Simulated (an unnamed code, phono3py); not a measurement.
**NaCl (Fm-3m): solver, mesh and scattering choices in phono3py**

Aim: with force constants in hand, see how mesh, solver, isotopes and boundaries change the conductivity of NaCl.

What experiment has found for this phase:
- thermal conductivity 7.1 W/m/K near room temperature (given in “Combining the AFLOW GIBBS and Elastic Libraries to efficiently and robustly screen thermo-mechanical properties of solids”, 2017, arXiv:1611.05714)
- thermal conductivity 7.1 W/m/K near room temperature (given in “Predicting the lattice thermal conductivity of solids by solving the Boltzmann transport equation: AFLOW - AAPL an automated, accurate and efficient framework”, 2017, arXiv:1611.05481)

Main program and level: phono3py 4.10.0; DFT LDA, scalar-relativistic, plane waves, PAW; PAW set soft_1; phono3py on the unnamed code's force constants.

This is a report of a sequence of runs, with the program logs left out and the cost of each run kept.

The database entry behind the starting cell differs from other determinations of this structure, so it need not match the best structure at room temperature.

## 1. The starting structure

It takes space group Fm-3m (No. 225, cubic). Conventional cell: a = 5.464 Å, b = 5.464 Å, c = 5.464 Å, α = 90.00°, β = 90.00°, γ = 90.00°. Na has 6 Cl at 2.73 Å nearest. Nearest to Cl lie 6 Na at 2.73 Å. Farther neighbours, and contacts between anions beyond the nearest, are not listed.

Structure file:

```cif
data_structure
_symmetry_space_group_name_H-M 'P 1'
_symmetry_Int_Tables_number 1
_cell_length_a 3.8640
_cell_length_b 3.8640
_cell_length_c 3.8640
_cell_angle_alpha 60.000
_cell_angle_beta 60.000
_cell_angle_gamma 60.000
_cell_volume 40.79
loop_
_atom_site_label
_atom_site_type_symbol
_atom_site_fract_x
_atom_site_fract_y
_atom_site_fract_z
_atom_site_occupancy
Na1 Na 0.00000 0.00000 0.00000 1
Cl2 Cl 0.50000 0.50000 0.50000 1
```

## 2. Relaxation-time solution

The base run: each mode relaxes on its own with natural isotopes, and rates are split into normal and umklapp parts.

Input file phono3py.yaml:

```yaml
phono3py:
  version: "4.10.0"
  frequency_unit_conversion_factor: 15.633302
  symmetry_tolerance: 1.00000e-05

physical_unit:
  atomic_mass: "AMU"
  length: "angstrom"

space_group:
  type: "Fm-3m"
  number: 225
  Hall_symbol: "-F 4 2 3"

primitive_matrix:
- [  1.000000000000000,  0.000000000000000,  0.000000000000000 ]
- [  0.000000000000000,  1.000000000000000,  0.000000000000000 ]
- [  0.000000000000000,  0.000000000000000,  1.000000000000000 ]

supercell_matrix:
- [   3,   0,   0 ]
- [   0,   3,   0 ]
- [   0,   0,   3 ]

# [primitive_cell block left out]
unit_cell:
  lattice:
  - [     0.000000000000000,     2.732237644300000,     2.732237644300000 ] # a
  - [     2.732237644300000,     0.000000000000000,     2.732237644300000 ] # b
  - [     2.732237644300000,     2.732237644300000,     0.000000000000000 ] # c
  points:
  - symbol: Na # 1
    coordinates: [  0.000000000000000,  0.000000000000000,  0.000000000000000 ]
    mass: 22.989769
    reduced_to: 1
  - symbol: Cl # 2
    coordinates: [  0.500000000000000,  0.500000000000000,  0.500000000000000 ]
    mass: 35.450000
    reduced_to: 2

# [supercell block left out]
phonon_supercell_matrix:
- [   6,   0,   0 ]
- [   0,   6,   0 ]
- [   0,   0,   6 ]

# [phonon_primitive_cell block left out]
# [phonon_supercell block left out]
nac:
  born_effective_charge:
  - # 1 (Na)
    - [  1.071467315270859,  0.000000000000000,  0.000000000000000 ]
    - [  0.000000000000000,  1.071467315270859,  0.000000000000000 ]
    - [  0.000000000000000,  0.000000000000000,  1.071467315270859 ]
  - # 2 (Cl)
    - [ -1.071467315270859,  0.000000000000000,  0.000000000000000 ]
    - [  0.000000000000000, -1.071467315270859,  0.000000000000000 ]
    - [  0.000000000000000,  0.000000000000000, -1.071467315270859 ]
  dielectric_constant:
    - [  2.665497804220970,  0.000000000000000,  0.000000000000000 ]
    - [  0.000000000000000,  2.665497804220970,  0.000000000000000 ]
    - [  0.000000000000000,  0.000000000000000,  2.665497804220970 ]
  unit_conversion_factor: 14.399645
```

On the command line:

```sh
> phono3py phono3py.yaml --mesh 19 19 19 --br --isotope --nu --ts 100 150 200 300 400 500 600 800
```

Wall time 23 s (8 threads of Arm Neoverse V2, shared host); peak memory 0.26 GiB.

Numbers from this step:

```
κ at 300 K                                       : 9.17 W/m/K
κ xx, yy, zz at 300 K                            : 9.17, 9.17, 9.17 W/m/K
normal share of three-phonon scattering at 300 K : 0.624
```

W/m/K. Kappa, by row:

| T (K) | xx | yy | zz | yz | xz | xy |
| --- | --- | --- | --- | --- | --- | --- |
| 100 | 26.51 | 26.51 | 26.51 | 0 | 0 | 0 |
| 150 | 17.84 | 17.84 | 17.84 | 0 | 0 | 0 |
| 200 | 13.54 | 13.54 | 13.54 | 0 | 0 | 0 |
| 300 | 9.17 | 9.17 | 9.17 | 0 | 0 | 0 |
| 400 | 6.939 | 6.939 | 6.939 | 0 | 0 | 0 |
| 500 | 5.583 | 5.583 | 5.583 | 0 | 0 | 0 |
| 600 | 4.671 | 4.671 | 4.671 | 0 | 0 | 0 |
| 800 | 3.521 | 3.521 | 3.521 | 0 | 0 | 0 |

The lattice thermal conductivity, xx by temperature:

| temperature (K) | lattice thermal conductivity, xx (W/m/K) |
| --- | --- |
| 100 | 26.5 |
| 150 | 17.8 |
| 200 | 13.5 |
| 300 | 9.17 |
| 400 | 6.94 |
| 500 | 5.58 |
| 600 | 4.67 |
| 800 | 3.52 |

The mean scattering rate at 300 K by frequency:

| frequency (THz) | normal (1/ps) | umklapp (1/ps) |
| --- | --- | --- |
| 0.17 | - | - |
| 0.50 | 0.0395 | 0.00263 |
| 0.84 | 0.0751 | 0.0111 |
| 1.18 | 0.131 | 0.0213 |
| 1.51 | 0.151 | 0.0344 |
| 1.85 | 0.224 | 0.063 |
| 2.19 | 0.182 | 0.0794 |
| 2.52 | 0.129 | 0.0904 |
| 2.86 | 0.129 | 0.117 |
| 3.20 | 0.142 | 0.151 |
| 3.53 | 0.142 | 0.136 |
| 3.87 | 0.161 | 0.106 |
| 4.21 | 0.163 | 0.0683 |
| 4.54 | 0.239 | 0.0918 |
| 4.88 | 0.284 | 0.0733 |
| 5.21 | 0.274 | 0.0949 |
| 5.55 | 0.278 | 0.0912 |
| 5.89 | 0.233 | 0.153 |
| 6.22 | 0.29 | 0.288 |
| 6.56 | 0.713 | 0.577 |
| 6.90 | 1.03 | 0.612 |
| 7.23 | 1.52 | 0.663 |
| 7.57 | 2.32 | 0.684 |
| 7.91 | 3.97 | 0.703 |

The base value at 300 K is 9.17 W/(m K).

The lattice thermal conductivity, xx is 9.17 W/m/K at 300 K, going as T^-1.0 above 200 K.

## 3. Two programs, one set of constants

This step: DFT LDA, scalar-relativistic, plane waves, PAW; PAW set soft_1; PAW set soft_1 (unnamed code).

The unnamed code's figure includes its coherence part. Comparison, by row:

| T (K) | unnamed-code RTA (W/m/K) | phono3py RTA (W/m/K) | difference (%) |
| --- | --- | --- | --- |
| 100 | 26.62 | 26.51 | -0.41 |
| 150 | 17.95 | 17.84 | -0.61 |
| 200 | 13.66 | 13.54 | -0.88 |
| 300 | 9.305 | 9.17 | -1.45 |
| 400 | 7.094 | 6.939 | -2.18 |
| 500 | 5.755 | 5.583 | -2.99 |
| 600 | 4.857 | 4.671 | -3.83 |
| 800 | 3.73 | 3.521 | -5.6 |

## 4. Without isotopes, third order supercell 3×3×3, supercell 6×6×6

Leaving out the isotope term shows how much the natural mass disorder scatters.

This step: DFT LDA, scalar-relativistic, plane waves, PAW; PAW set soft_1; phono3py on the unnamed code's force constants (phono3py 4.10.0).

phono3py.yaml is that of step 2.

On the command line:

```sh
> phono3py phono3py.yaml --mesh 19 19 19 --br --ts 100 150 200 300 400 500 600 800
```

It took 20 s on 8 threads; peak memory 0.26 GiB.

Read from the output:

```yaml
kappa_at_300_k: 9.576 W/m/K
kappa_xx_yy_zz_at_300_k: 9.576, 9.576, 9.576 W/m/K
```

W/m/K. Kappa, by row:

| T (K) | xx | yy | zz | yz | xz | xy |
| --- | --- | --- | --- | --- | --- | --- |
| 100 | 30.03 | 30.03 | 30.03 | 0 | 0 | 0 |
| 150 | 19.41 | 19.41 | 19.41 | 0 | 0 | 0 |
| 200 | 14.44 | 14.44 | 14.44 | 0 | 0 | 0 |
| 300 | 9.576 | 9.576 | 9.576 | 0 | 0 | 0 |
| 400 | 7.171 | 7.171 | 7.171 | 0 | 0 | 0 |
| 500 | 5.733 | 5.733 | 5.733 | 0 | 0 | 0 |
| 600 | 4.776 | 4.776 | 4.776 | 0 | 0 | 0 |
| 800 | 3.581 | 3.581 | 3.581 | 0 | 0 | 0 |

κ at 300 K goes from 9.17 in the base run to 9.58 W/(m K).

## 5. Another q-mesh, third order supercell 3×3×3, supercell 6×6×6

Only the q-mesh of the transport sums changes.

phono3py.yaml is that of step 4.

On the command line:

```sh
> phono3py phono3py.yaml --mesh 5 5 5 --br --isotope --ts 100 300 600
```

It took 2.9 s on 8 threads; peak memory 0.26 GiB; 3 s of CPU time.

Numbers from this step:

- κ at 300 K: 9.983 W/m/K
- κ xx, yy, zz at 300 K: 9.983, 9.983, 9.983 W/m/K

W/m/K. Kappa, by row:

| T (K) | xx | yy | zz | yz | xz | xy |
| --- | --- | --- | --- | --- | --- | --- |
| 100 | 27.03 | 27.03 | 27.03 | 0 | 0 | 0 |
| 300 | 9.983 | 9.983 | 9.983 | 0 | 0 | 0 |
| 600 | 5.146 | 5.146 | 5.146 | 0 | 0 | 0 |

This mesh is far too coarse for the transport sums: κ at 300 K comes out at 9.98 against 9.17 W/(m K) in the base run.

## 6. Another q-mesh, third order supercell 3×3×3, supercell 6×6×6 (run 2)

phono3py.yaml is that of step 5.

On the command line:

```sh
> phono3py phono3py.yaml --mesh 7 7 7 --br --isotope --ts 100 300 600
```

Wall time 3 s (8 threads); peak memory 0.26 GiB.

This mesh is far too coarse for the transport sums: κ at 300 K comes out at 9.48 against 9.17 W/(m K) in the base run.

## 7. Another q-mesh, third order supercell 3×3×3, supercell 6×6×6 (run 3)

phono3py.yaml is that of step 6.

On the command line:

```sh
> phono3py phono3py.yaml --mesh 11 11 11 --br --isotope --ts 100 300 600
```

The job ended after 3.9 s (8 threads; peak memory 0.26 GiB; 9.3 s of CPU time).

κ at 300 K goes from 9.17 in the base run to 9.39 W/(m K).

## 8. Another q-mesh, third order supercell 3×3×3, supercell 6×6×6 (run 4)

phono3py.yaml is that of step 7.

On the command line:

```sh
> phono3py phono3py.yaml --mesh 13 13 13 --br --isotope --ts 100 300 600
```

Run time: 5.2 s. Hardware: 8 threads; peak memory 0.26 GiB; 19 s of CPU time.

κ at 300 K goes from 9.17 in the base run to 9.22 W/(m K).

## 9. Another q-mesh, third order supercell 3×3×3, supercell 6×6×6 (run 5)

phono3py.yaml is that of step 8.

On the command line:

```sh
> phono3py phono3py.yaml --mesh 17 17 17 --br --isotope --ts 100 300 600
```

The job ended after 13 s (8 threads; peak memory 0.26 GiB; 77 s of CPU time).

W/m/K. Kappa, by row:

| T (K) | xx | yy | zz | yz | xz | xy |
| --- | --- | --- | --- | --- | --- | --- |
| 100 | 26.39 | 26.39 | 26.39 | 0 | 0 | 0 |
| 300 | 9.122 | 9.122 | 9.122 | 0 | 0 | 0 |
| 600 | 4.647 | 4.647 | 4.647 | 0 | 0 | 0 |

κ at 300 K goes from 9.17 in the base run to 9.12 W/(m K).

## 10. Another q-mesh, third order supercell 3×3×3, supercell 6×6×6 (run 6)

phono3py.yaml is that of step 9.

On the command line:

```sh
> phono3py phono3py.yaml --mesh 23 23 23 --br --isotope --ts 100 300 600
```

Elapsed: 61 s, on 8 threads; peak memory 0.26 GiB.

κ at 300 K goes from 9.17 in the base run to 9.13 W/(m K).

## 11. Another q-mesh, third order supercell 3×3×3, supercell 6×6×6 (run 7)

phono3py.yaml is that of step 10.

On the command line:

```sh
> phono3py phono3py.yaml --mesh 29 29 29 --br --isotope --ts 100 300 600
```

It took 3.8 min on 8 threads; peak memory 0.26 GiB.

κ at 300 K goes from 9.17 in the base run to 9.11 W/(m K).

## 12. Mesh convergence

This step: DFT LDA, scalar-relativistic, plane waves, PAW; PAW set soft_1 (phono3py 4.10.0).

Series, by row:

| mesh points along each axis | kappa at 100 K (W/m/K) | kappa at 300 K (W/m/K) | kappa at 600 K (W/m/K) | seconds |
| --- | --- | --- | --- | --- |
| 5 | 27.03 | 9.983 | 5.146 | 2.92 |
| 7 | 26.82 | 9.479 | 4.855 | 2.99 |
| 11 | 27.11 | 9.387 | 4.78 | 3.86 |
| 13 | 26.54 | 9.22 | 4.702 | 5.24 |
| 17 | 26.39 | 9.122 | 4.647 | 13.07 |
| 23 | 26.41 | 9.129 | 4.65 | 61.19 |
| 29 | 26.35 | 9.106 | 4.639 | 225.6 |

## 13. Boundary scattering, third order supercell 3×3×3, supercell 6×6×6

A boundary term v/L is added to each rate, a simple model of grains or a thin sample.

This step: DFT LDA, scalar-relativistic, plane waves, PAW; PAW set soft_1; phono3py on the unnamed code's force constants (phono3py 4.10.0).

phono3py.yaml is that of step 11.

On the command line:

```sh
> phono3py phono3py.yaml --mesh 19 19 19 --br --isotope --boundary-mfp 0.1 --ts 100 150 200 300 400 500 600 800
```

Run time: 22 s. Hardware: 8 threads; peak memory 0.26 GiB.

Numbers from this step:

- κ at 300 K: 7.547 W/m/K
- κ xx, yy, zz at 300 K: 7.547, 7.547, 7.547 W/m/K

W/m/K. Kappa, by row:

| T (K) | xx | yy | zz | yz | xz | xy |
| --- | --- | --- | --- | --- | --- | --- |
| 100 | 16.08 | 16.08 | 16.08 | 0 | 0 | 0 |
| 150 | 12.73 | 12.73 | 12.73 | 0 | 0 | 0 |
| 200 | 10.38 | 10.38 | 10.38 | 0 | 0 | 0 |
| 300 | 7.547 | 7.547 | 7.547 | 0 | 0 | 0 |
| 400 | 5.927 | 5.927 | 5.927 | 0 | 0 | 0 |
| 500 | 4.883 | 4.883 | 4.883 | 0 | 0 | 0 |
| 600 | 4.154 | 4.154 | 4.154 | 0 | 0 | 0 |
| 800 | 3.202 | 3.202 | 3.202 | 0 | 0 | 0 |

κ at 300 K goes from 9.17 in the base run to 7.55 W/(m K).

## 14. Boundary scattering, third order supercell 3×3×3, supercell 6×6×6 (run 2)

phono3py.yaml is that of step 13.

On the command line:

```sh
> phono3py phono3py.yaml --mesh 19 19 19 --br --isotope --boundary-mfp 0.3 --ts 100 150 200 300 400 500 600 800
```

The job ended after 22 s (8 threads; peak memory 0.26 GiB).

Numbers from this step:

| Item | Value |
| --- | --- |
| κ at 300 K | 8.378 W/m/K |
| κ xx, yy, zz at 300 K | 8.378, 8.378, 8.378 W/m/K |

κ at 300 K goes from 9.17 in the base run to 8.38 W/(m K).

## 15. Direct solution of the linearised equation, third order supercell 3×3×3, supercell 6×6×6

Solving the linearised equation directly keeps the heat that normal processes pass on between modes; it is dearer, so the mesh may be smaller.

phono3py.yaml is that of step 14.

On the command line:

```sh
> phono3py phono3py.yaml --mesh 19 19 19 --lbte --isotope --ts 100 300 600
```

It took 3.9 min on 8 threads; peak memory 0.51 GiB; 6 min of CPU time.

Read from the output:

```yaml
kappa_at_300_k: 11.01 W/m/K
kappa_xx_yy_zz_at_300_k: 11.01, 11.01, 11.01 W/m/K
```

W/m/K. Kappa, by row:

| T (K) | xx | yy | zz | yz | xz | xy | RTA mean |
| --- | --- | --- | --- | --- | --- | --- | --- |
| 100 | 31.18 | 31.18 | 31.18 | 0 | 0 | 0 | 26.51 |
| 300 | 11.01 | 11.01 | 11.01 | 0 | 0 | 0 | 9.17 |
| 600 | 5.643 | 5.643 | 5.643 | 0 | 0 | 0 | 4.671 |

κ at 300 K goes from 9.17 in the base run to 11.0 W/(m K).

## 16. Adding coherences, third order supercell 3×3×3, supercell 6×6×6

Close branches can carry heat by tunnelling between them, which the particle picture leaves out; this version of phono3py is known to put the term a few per cent high.

phono3py.yaml is that of step 15.

On the command line:

```sh
> phono3py phono3py.yaml --mesh 19 19 19 --br --isotope --tt smm19 --ts 100 150 200 300 400 500 600 800
```

The job ended after 22 s (8 threads; peak memory 0.26 GiB).

Numbers from this step:

* κ at 300 K: 9.297 W/m/K
* κ xx, yy, zz at 300 K: 9.297, 9.297, 9.297 W/m/K

W/m/K. Kappa, by row:

| T (K) | xx | yy | zz | yz | xz | xy | intra mean | inter mean |
| --- | --- | --- | --- | --- | --- | --- | --- | --- |
| 100 | 26.58 | 26.58 | 26.58 | 0 | 0 | 0 | 26.51 | 0.07021 |
| 150 | 17.93 | 17.93 | 17.93 | 0 | 0 | 0 | 17.84 | 0.08385 |
| 200 | 13.64 | 13.64 | 13.64 | 0 | 0 | 0 | 13.54 | 0.09957 |
| 300 | 9.297 | 9.297 | 9.297 | 0 | 0 | 0 | 9.17 | 0.127 |
| 400 | 7.089 | 7.089 | 7.089 | 0 | 0 | 0 | 6.939 | 0.1492 |
| 500 | 5.751 | 5.751 | 5.751 | 0 | 0 | 0 | 5.583 | 0.1675 |
| 600 | 4.854 | 4.854 | 4.854 | 0 | 0 | 0 | 4.671 | 0.1828 |
| 800 | 3.728 | 3.728 | 3.728 | 0 | 0 | 0 | 3.521 | 0.2068 |

κ at 300 K goes from 9.17 in the base run to 9.30 W/(m K).

## 17. Gaussian smearing, third order supercell 3×3×3, supercell 6×6×6

A Gaussian replaces the tetrahedron method for energy conservation; its width must match the mesh.

phono3py.yaml is that of step 16.

On the command line:

```sh
> phono3py phono3py.yaml --mesh 19 19 19 --br --isotope --sigma 0.05 --ts 100 300 600
```

Wall time 19 s (8 threads); peak memory 0.26 GiB.

Read from the output:

- κ at 300 K: 9.222 W/m/K
- κ xx, yy, zz at 300 K: 9.222, 9.222, 9.222 W/m/K

W/m/K. Kappa, by row:

| T (K) | xx | yy | zz | yz | xz | xy |
| --- | --- | --- | --- | --- | --- | --- |
| 100 | 26.54 | 26.54 | 26.54 | 0 | 0 | 0 |
| 300 | 9.222 | 9.222 | 9.222 | 0 | 0 | 0 |
| 600 | 4.701 | 4.701 | 4.701 | 0 | 0 | 0 |

κ at 300 K goes from 9.17 in the base run to 9.22 W/(m K).

## 18. Gaussian smearing, third order supercell 3×3×3, supercell 6×6×6 (run 2)

phono3py.yaml is that of step 17.

On the command line:

```sh
> phono3py phono3py.yaml --mesh 19 19 19 --br --isotope --sigma 0.2 --ts 100 300 600
```

Elapsed: 18 s, on 8 threads; peak memory 0.26 GiB.

Numbers from this step:

| Quantity | Value |
| --- | --- |
| κ at 300 K | 8.865 W/m/K |
| κ xx, yy, zz at 300 K | 8.865, 8.865, 8.865 W/m/K |

κ at 300 K goes from 9.17 in the base run to 8.87 W/(m K).

For the κ at 300 K, step 17 gave 9.22 W/m/K; this run, with sigma 0.2 THz, gives 8.87 W/m/K (-4 %).

## 19. Two-phonon phase space, third order supercell 3×3×3, supercell 6×6×6

The two-phonon density of states counts the channels open to a mode, without matrix elements.

phono3py.yaml is that of step 18.

On the command line:

```sh
> phono3py phono3py.yaml --mesh 23 23 23 --jdos --gp 0 --num-freq-points 80
```

Run time: 3 s. Hardware: 8 threads; peak memory 0.26 GiB.

Table of joint density of states at Gamma by frequency; read off at these points:

| frequency (THz) | absorption class (1/THz) | decay class (1/THz) |
| --- | --- | --- |
| 0.00 | 0 | 0 |
| 0.21 | 10.1 | 4.4e-4 |
| 0.62 | 10.1 | 0.00396 |
| 1.03 | 10.4 | 0.0165 |
| 1.64 | 9.79 | 0.0483 |
| 2.26 | 8.77 | 0.0979 |
| 2.88 | 5.63 | 0.168 |
| 3.29 | 4.50 | 0.231 |
| 3.90 | 1.68 | 0.360 |
| 4.52 | 0.880 | 0.560 |
| 5.13 | 0.462 | 0.936 |
| 5.55 | 0.316 | 1.05 |
| 6.16 | 0.200 | 1.29 |
| 6.78 | 0.106 | 2.78 |
| 7.19 | 0.0587 | 5.03 |
| 7.80 | 0 | 4.83 |
| 8.42 | 0 | 8.34 |
| 9.04 | 0 | 6.61 |
| 9.45 | 0 | 6.77 |
| 10.06 | 0 | 6.81 |
| 10.68 | 0 | 4.54 |
| 11.09 | 0 | 4.08 |
| 11.71 | 0 | 4.76 |
| 12.32 | 0 | 1.95 |
| 12.94 | 0 | 0.877 |
| 13.35 | 0 | 0.640 |
| 13.97 | 0 | 0.163 |
| 14.58 | 0 | 0.119 |
| 15.20 | 0 | 0.0848 |
| 15.61 | 0 | 0.0627 |
| 16.22 | 0 | 0 |

The most distinct maxima of the joint density of states at Gamma (absorption class) lie at 1.03 and 1.64 THz, the highest at 1.03 THz.

(Part 1 of 2 ends here.)

[Long decimals in the printed logs are rounded to 6 places.]

[Logs are printed without paths, hosts, clocks, repeated set-up lines and the standing remarks that a program may print on its own settings, such as how far it seeks lower states.]

[Hosts, paths, dates, database ids (printed as entryN), source tags and the programs' standing remarks are cut or masked in the printed files.]

[Where the starting crystal was built by hand or by swapping elements, it need not be the compound's stable phase.]

[A step with changed settings may run another functional than the one named; its input shows which.]

[Pressures of single members of a volume series are the stress at the run's cutoff; with an incomplete basis they can lie off −dE/dV of the same runs, and they are not shown converged.]
